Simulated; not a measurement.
# AgI (F-43m): converging a phonon calculation, part 3 of 3

How do the frequencies of AgI (F-43m) move with q mesh, k mesh and cutoff?

DFT LDA, scalar-relativistic, plane waves, PAW; PAW set soft_1.

So far. Step 8 (Another k mesh, k-mesh 8×8×8, q mesh 2×2×2): The highest optical mode at the zone centre (no LO-TO term) is 117.5 cm⁻¹, -0.0 cm⁻¹ against the base run. Step 9 (Another k mesh, q mesh 2×2×2): The highest optical mode at the zone centre (no LO-TO term) is 117.5 cm⁻¹, +0.0 cm⁻¹ against the base run. The relaxed cell has a = 6.348 Å (conventional setting).

The database entry behind the starting cell differs from later determinations by our own check (about 0.3 % short), so it need not match the best structure at ambient conditions.

### Step 11. Another cutoff, cutoff 230 eV, q mesh 2×2×2

The cutoff is set to 230 eV on a small fixed q mesh.

input.yaml

```yaml
crystal:
  lattice:
    - [0.0, 3.1740386825, 3.1740386825]
    - [3.1740386825, 0.0, 3.1740386825]
    - [3.1740386825, 3.1740386825, 0.0]
  atoms:
    - { symbol: Ag, position: [0.0, 0.0, 0.0] }
    - { symbol: I, position: [0.25, 0.25, 0.25] }
kpoints:
  mp_grid: { grid: [12, 12, 12] }
hamiltonian:
  xc: lda
  pseudopotentials: { kind: paw, paw: { folder: soft_1 }, xc_functional: pbe }
scf:
  occupations: { method: fixed }
output:
  eigenvalues: true
phonons:
  method: dfpt
  qmesh: [2, 2, 2]
  temperatures: { t_max: 1000, t_step: 50 }
  qpath:
    path:
      - [[0.0, 0.0, 0.0], [-0.5, -0.5, 0.0], [-0.375, -0.375, 0.25]]
      - [[-0.375, 0.0, 0.375], [0.0, 0.0, 0.0], [0.0, 0.0, 0.5], [-0.5, -0.25, 0.25], [-0.5, -0.5, 0.0]]
    npoints: 10
basis:
  ecutwfc: 230
```

Started as:

```bash
> dft run input.yaml --threads 4 --pin off --max-ram 10240MiB --backend cpu --events-out ev --progress --plain --runs-dir out
```

Numbers of over 12 decimals in the logs are rounded to 6 here.

Log:

```text
[...]
Crystal: 2 atoms, lattice volume = 63.954 Å³
Basis set: ecut = 230 eV, 531 PW (Γ), exchange–correlation on 48×48×48 points (8 copies of the dense FFT grid, shifted against one another)
Bands: 22, of which v1, the nominal top of the filled ones, is band 18 counted from 1 (17 counted from 0)
Symmetry: 24 space group operations
k-points: 72 of 1728 (time reversal used)
[...]
SCF iter   1: F=—  HF=-14811.430211 eV  |F-HF|=—  |Δ(HF+E_count)|=         —  Δρ=3.81e-2  dr2=1.73e0  ethr=3.10e-3  ⟨swp⟩=5.0  Hψ=5896  notcnv=0  defer=120
[...]
SCF iter   8: F=-14810.678523 eV  HF=-14810.678523 eV  |F-HF|=3.64e-12  |Δ(HF+E_count)|=  6.38e-10  Δρ=1.02e-7  dr2=5.25e-12  ethr=1.00e-12  ⟨swp⟩=8.4  Hψ=10426  notcnv=0
SCF 1 converged in 8 iterations: F = -14810.678523 eV  dr2 = 5.25e-12
[...]
k-points: 280 of 1728 (irreducible under 4 space group operations, time reversal used)
[...]
SCF iter   5: F=-14810.678523 eV  HF=-14810.678523 eV  |F-HF|=2.91e-11  |Δ(HF+E_count)|=  6.91e-11  Δρ=1.95e-7  dr2=3.77e-11  ethr=1.00e-12  ⟨swp⟩=5.6  Hψ=21792  notcnv=0
SCF 2 converged in 5 iterations: F = -14810.678523 eV  dr2 = 3.77e-11
[...]
SCF converged after 8 iterations
Free energy (F): -14810.678523 eV
[...]
Internal energy: -14810.678523 eV  (E = F + TS)
E sigma→0 (E₀):  -14810.678523 eV
Fermi energy:    7.426794 eV
[...]
--- Band table (eV; the first three rows and the last of 72) ---
  k-point 0: bands = [... 14 lower, 3.8750, 7.4268, 7.4268, 7.4268, 8.5848, 13.1563, 13.1563, 13.1563]
  k-point 1: bands = [... 14 lower, 3.8752, 6.9875, 7.3706, 7.3706, 8.9842, 13.0085, 13.2469, 13.2469]
  k-point 2: bands = [... 14 lower, 3.8981, 6.2638, 7.2366, 7.2366, 9.5793, 12.8945, 13.4712, 13.4712]
  k-point 71: bands = [... 14 lower, 4.1791, 4.2480, 4.9932, 5.5696, 12.4109, 12.5548, 13.8160, 14.4094]
[...]
ASR residual: 1.173e-4 → 0.000e0 eV/Å²; symmetrization residual: 1.281e-5 eV/Å²
  ASR residual per site (eV/Å²): 1.44e-5 1.17e-4
  Γ frequencies (cm⁻¹): 0.00 0.00 0.00 94.66 94.66 94.66
  Unit cell's response to a homogeneous field, on a k mesh of 12×12×12: 1 representative field direction (Σ response iterations 8)
  ε∞ (high-frequency dielectric tensor):
        5.772011     0.000000    -0.000000
       -0.000000     5.772011     0.000000
        0.000000    -0.000000     5.772011
[...]
Born effective charges Z* (e; rows j = field, columns β = displacement):
    site 0:
         1.17315   -0.00000   -0.00000
        -0.00000    1.17315    0.00000
        -0.00000   -0.00000    1.17315
    site 1:
        -1.17315    0.00000    0.00000
         0.00000   -1.17315   -0.00000
         0.00000    0.00000   -1.17315
  Z* charge neutrality: 1.121e-5 e pre-enforcement
  k-mesh period / interband length: 53.9 Å / 3.61 Å = 14.94 at k = (0.0000, 0.0000, 0.0000), direct gap 1.158 eV — 14 or more, which is no proof of convergence
  optical modes at Γ without the LO–TO term, one row a degenerate level:
      ω (cm⁻¹)  modes    IR ((D/Å)²/amu)
         94.66      3             1.6337
  optical modes at Γ + LO–TO along q̂ = [1.0000, 0.0000, 0.0000]:
      ω (cm⁻¹)  modes    IR ((D/Å)²/amu)
         94.66      2             1.0891
        110.04      1             0.5446
  optical modes at Γ + LO–TO along q̂ = [0.0000, 1.0000, 0.0000]:
      ω (cm⁻¹)  modes    IR ((D/Å)²/amu)
         94.66      2             1.0891
        110.04      1             0.5446
  optical modes at Γ + LO–TO along q̂ = [0.0000, 0.0000, 1.0000]:
      ω (cm⁻¹)  modes    IR ((D/Å)²/amu)
         94.66      2             1.0891
        110.04      1             0.5446
--- Phonons (arbitrary-q DFPT): 3 irreducible q on the 2×2×2 mesh ---
[...]
interpolated dispersion: 63 rows × 6 modes
[...]
```

Wall time 34 s (4 threads of AMD EPYC 7R13 (Zen 3), shared host); peak memory 1.1 GiB.

The run finished; it serves as a test, and its numbers are not taken as the result.

### Step 12. Another cutoff, cutoff 290 eV, q mesh 2×2×2

The cutoff is set to 290 eV on a small fixed q mesh.

Edit input.yaml of step 11 so:

```diff
@@ -27,2 +27,2 @@
 basis:
-  ecutwfc: 230
+  ecutwfc: 290
```

Log:

```text
[...]
Crystal: 2 atoms, lattice volume = 63.954 Å³
Basis set: ecut = 290 eV, 725 PW (Γ), exchange–correlation on 50×50×50 points (8 copies of the dense FFT grid, shifted against one another)
Bands: 22, of which v1, the nominal top of the filled ones, is band 18 counted from 1 (17 counted from 0)
Symmetry: 24 space group operations
k-points: 72 of 1728 (time reversal used)
[...]
SCF iter   1: F=—  HF=-14814.874515 eV  |F-HF|=—  |Δ(HF+E_count)|=         —  Δρ=4.12e-2  dr2=1.96e0  ethr=3.10e-3  ⟨swp⟩=5.1  Hψ=5979  notcnv=0  defer=137
[...]
SCF iter  10: F=-14814.201596 eV  HF=-14814.201596 eV  |F-HF|=3.64e-12  |Δ(HF+E_count)|=  2.18e-11  Δρ=1.85e-8  dr2=1.87e-13  ethr=1.00e-12  ⟨swp⟩=10.3  Hψ=9737  notcnv=0
SCF 1 converged in 10 iterations: F = -14814.201596 eV  dr2 = 1.87e-13
[...]
k-points: 280 of 1728 (irreducible under 4 space group operations, time reversal used)
[...]
SCF iter   7: F=-14814.201596 eV  HF=-14814.201596 eV  |F-HF|=5.09e-11  |Δ(HF+E_count)|=  1.46e-11  Δρ=2.63e-7  dr2=6.30e-11  ethr=1.00e-12  ⟨swp⟩=2.0  Hψ=9732  notcnv=0
SCF 2 converged in 7 iterations: F = -14814.201596 eV  dr2 = 6.30e-11
[...]
SCF converged after 10 iterations
Free energy (F): -14814.201596 eV
[...]
Internal energy: -14814.201596 eV  (E = F + TS)
E sigma→0 (E₀):  -14814.201596 eV
Fermi energy:    7.553540 eV
[...]
--- Band table (eV; the first three rows and the last of 72) ---
  k-point 0: bands = [... 14 lower, 4.1079, 7.5535, 7.5535, 7.5535, 8.6195, 13.1199, 13.1199, 13.1199]
  k-point 1: bands = [... 14 lower, 4.1060, 7.1123, 7.4947, 7.4947, 9.0221, 12.9822, 13.2110, 13.2110]
  k-point 2: bands = [... 14 lower, 4.1024, 6.3701, 7.3385, 7.3385, 9.5995, 12.8608, 13.4271, 13.4271]
  k-point 71: bands = [... 14 lower, 4.3529, 4.4840, 5.0537, 5.6735, 12.3885, 12.5578, 13.7924, 14.4004]
[...]
ASR residual: 3.123e-5 → 0.000e0 eV/Å²; symmetrization residual: 1.291e-5 eV/Å²
  ASR residual per site (eV/Å²): 2.27e-5 3.12e-5
  Γ frequencies (cm⁻¹): 0.00 0.00 0.00 117.12 117.12 117.12
[...]
ε∞ (high-frequency dielectric tensor):
        5.893388     0.000000     0.000000
       -0.000000     5.893388     0.000000
        0.000000    -0.000000     5.893388
[...]
Born effective charges Z* (e; rows j = field, columns β = displacement):
    site 0:
         1.18481   -0.00000   -0.00000
         0.00000    1.18481    0.00000
        -0.00000   -0.00000    1.18481
    site 1:
        -1.18481    0.00000    0.00000
        -0.00000   -1.18481   -0.00000
         0.00000    0.00000   -1.18481
  Z* charge neutrality: 1.825e-5 e pre-enforcement
[...]
optical modes at Γ without the LO–TO term, one row a degenerate level:
      ω (cm⁻¹)  modes    IR ((D/Å)²/amu)
        117.12      3             1.6663
  optical modes at Γ + LO–TO along q̂ = [1.0000, 0.0000, 0.0000]:
      ω (cm⁻¹)  modes    IR ((D/Å)²/amu)
        117.12      2             1.1109
        129.85      1             0.5554
  optical modes at Γ + LO–TO along q̂ = [0.0000, 1.0000, 0.0000]:
      ω (cm⁻¹)  modes    IR ((D/Å)²/amu)
        117.12      2             1.1109
        129.85      1             0.5554
  optical modes at Γ + LO–TO along q̂ = [0.0000, 0.0000, 1.0000]:
      ω (cm⁻¹)  modes    IR ((D/Å)²/amu)
        117.12      2             1.1109
        129.85      1             0.5554
--- Phonons (arbitrary-q DFPT): 3 irreducible q on the 2×2×2 mesh ---
[...]
interpolated dispersion: 63 rows × 6 modes
[...]
```

Wall time 49 s (4 threads); peak memory 1.4 GiB; 3 min of CPU time.

The run finished; it serves as a test, and its numbers are not taken as the result.

### Step 13. Another cutoff, cutoff 360 eV, q mesh 2×2×2

The cutoff is set to 360 eV on a small fixed q mesh.

Edit input.yaml of step 12 so:

```diff
@@ -27,2 +27,2 @@
 basis:
-  ecutwfc: 290
+  ecutwfc: 360
```

Log:

```text
[...]
Crystal: 2 atoms, lattice volume = 63.954 Å³
Basis set: ecut = 360 eV, 965 PW (Γ), exchange–correlation on 60×60×60 points (8 copies of the dense FFT grid, shifted against one another)
Bands: 22, of which v1, the nominal top of the filled ones, is band 18 counted from 1 (17 counted from 0)
Symmetry: 24 space group operations
k-points: 72 of 1728 (time reversal used)
[...]
optical modes at Γ + LO–TO along q̂ = [0.0000, 1.0000, 0.0000]:
      ω (cm⁻¹)  modes    IR ((D/Å)²/amu)
        117.59      2             1.1015
        130.14      1             0.5508
  optical modes at Γ + LO–TO along q̂ = [0.0000, 0.0000, 1.0000]:
      ω (cm⁻¹)  modes    IR ((D/Å)²/amu)
        117.59      2             1.1015
        130.14      1             0.5508
--- Phonons (arbitrary-q DFPT): 3 irreducible q on the 2×2×2 mesh ---
[...]
interpolated dispersion: 63 rows × 6 modes
[...]
[key lines of the parts left out:]
SCF converged after 10 iterations
Free energy (F): -14814.434074 eV
Fermi energy:    7.562063 eV
```

The job ended after 60 s (4 threads; peak memory 1.4 GiB).

The highest optical mode at the zone centre (no LO-TO term) is 117.6 cm⁻¹, +0.1 cm⁻¹ against the base run.

### Step 14. Another cutoff, cutoff 550 eV, q mesh 2×2×2

The cutoff is set to 550 eV on a small fixed q mesh.

Edit input.yaml of step 13 so:

```diff
@@ -27,2 +27,2 @@
 basis:
-  ecutwfc: 360
+  ecutwfc: 550
```

Log:

```text
[...]
Crystal: 2 atoms, lattice volume = 63.954 Å³
Basis set: ecut = 550 eV, 1893 PW (Γ), exchange–correlation on 72×72×72 points (8 copies of the dense FFT grid, shifted against one another)
Bands: 22, of which v1, the nominal top of the filled ones, is band 18 counted from 1 (17 counted from 0)
Symmetry: 24 space group operations
k-points: 72 of 1728 (time reversal used)
[...]
optical modes at Γ + LO–TO along q̂ = [0.0000, 1.0000, 0.0000]:
      ω (cm⁻¹)  modes    IR ((D/Å)²/amu)
        117.51      2             1.1033
        130.05      1             0.5516
  optical modes at Γ + LO–TO along q̂ = [0.0000, 0.0000, 1.0000]:
      ω (cm⁻¹)  modes    IR ((D/Å)²/amu)
        117.51      2             1.1033
        130.05      1             0.5516
--- Phonons (arbitrary-q DFPT): 3 irreducible q on the 2×2×2 mesh ---
[...]
interpolated dispersion: 63 rows × 6 modes
[...]
[key lines of the parts left out:]
SCF converged after 9 iterations
Free energy (F): -14814.441205 eV
Fermi energy:    7.561142 eV
```

Elapsed: 2.1 min, on 4 threads; peak memory 2.3 GiB; 8.1 min of CPU time.

Frequencies (cm⁻¹) solved at each irreducible wavevector; negative means imaginary. Frequencies by wavevector, by row:

```tsv
q in reciprocal lattice units	star	mode 1	mode 2	mode 3	mode 4	mode 5	mode 6
0 0 0	1	0	0	0	117.5	117.5	117.5
0 0 -0.5	4	20.6	20.6	83.6	125.5	125.5	133.3
0 -0.5 -0.5	3	26.8	26.8	99.1	121.1	133.8	133.8
```

The highest optical mode at the zone centre (no LO-TO term) is 117.5 cm⁻¹, +0.0 cm⁻¹ against the base run.

### Step 15. Summary of results

```json
{
  "mean frequency, q mesh 2×2×2": "86.5 cm⁻¹",
  "mean frequency, q mesh 3×3×3": "86.6 cm⁻¹",
  "highest optical mode at the zone centre (no LO-TO term), k-mesh 4×4×4": "117 cm⁻¹",
  "highest optical mode at the zone centre (no LO-TO term), k-mesh 6×6×6": "117 cm⁻¹",
  "highest optical mode at the zone centre (no LO-TO term), k-mesh 8×8×8": "117 cm⁻¹",
  "highest optical mode at the zone centre (no LO-TO term), k-mesh 12×12×12": "118 cm⁻¹",
  "highest optical mode at the zone centre (no LO-TO term), cutoff 170 eV": "121 cm⁻¹",
  "highest optical mode at the zone centre (no LO-TO term), cutoff 230 eV": "94.7 cm⁻¹",
  "highest optical mode at the zone centre (no LO-TO term), cutoff 290 eV": "117 cm⁻¹",
  "highest optical mode at the zone centre (no LO-TO term), cutoff 360 eV": "118 cm⁻¹",
  "highest optical mode at the zone centre (no LO-TO term), cutoff 550 eV": "118 cm⁻¹"
}
```

What this shows: Over the whole q mesh series, coarse runs included, the mean frequency runs from 86.5 to 86.9 cm⁻¹; from 2×2×2 on it stays within 0.4 cm⁻¹ of the finest run (4×4×4), against a tolerance of 1.0. Over the whole k mesh series, coarse runs included, the lowest mode on the q mesh (acoustic modes at Γ apart) runs from 18.8 to 20.5 cm⁻¹; from 6×6×6 on all solved modes stay within 0.3 cm⁻¹ of the finest run (12×12×12), against a tolerance of 1.3. Over the whole cutoff series, coarse runs included, the lowest mode on the q mesh (acoustic modes at Γ apart) runs from 13.1 to 43.0 cm⁻¹; from 290 eV on all solved modes stay within 0.8 cm⁻¹ of the finest run (550 eV), against a tolerance of 1.3. All runs share the cell relaxed at the base settings, which is not exactly at rest under another k mesh or cutoff. The program warns that the interpolation holds no quadrupole term, so branches close to Γ can be off in this crystal. Spin-orbit coupling is left out, which can matter for the heavy elements here. The PAW files were made for PBE and serve the other functionals too. These are harmonic frequencies at zero temperature: anharmonic shifts, linewidths and thermal expansion are left out.

[Logs are printed without paths, hosts, clocks, repeated set-up lines and the standing remarks that a program may print on its own settings, such as how far it seeks lower states.]

[Hosts, paths, dates, database ids (printed as entryN), source tags and the programs' standing remarks are cut or masked in the printed files.]
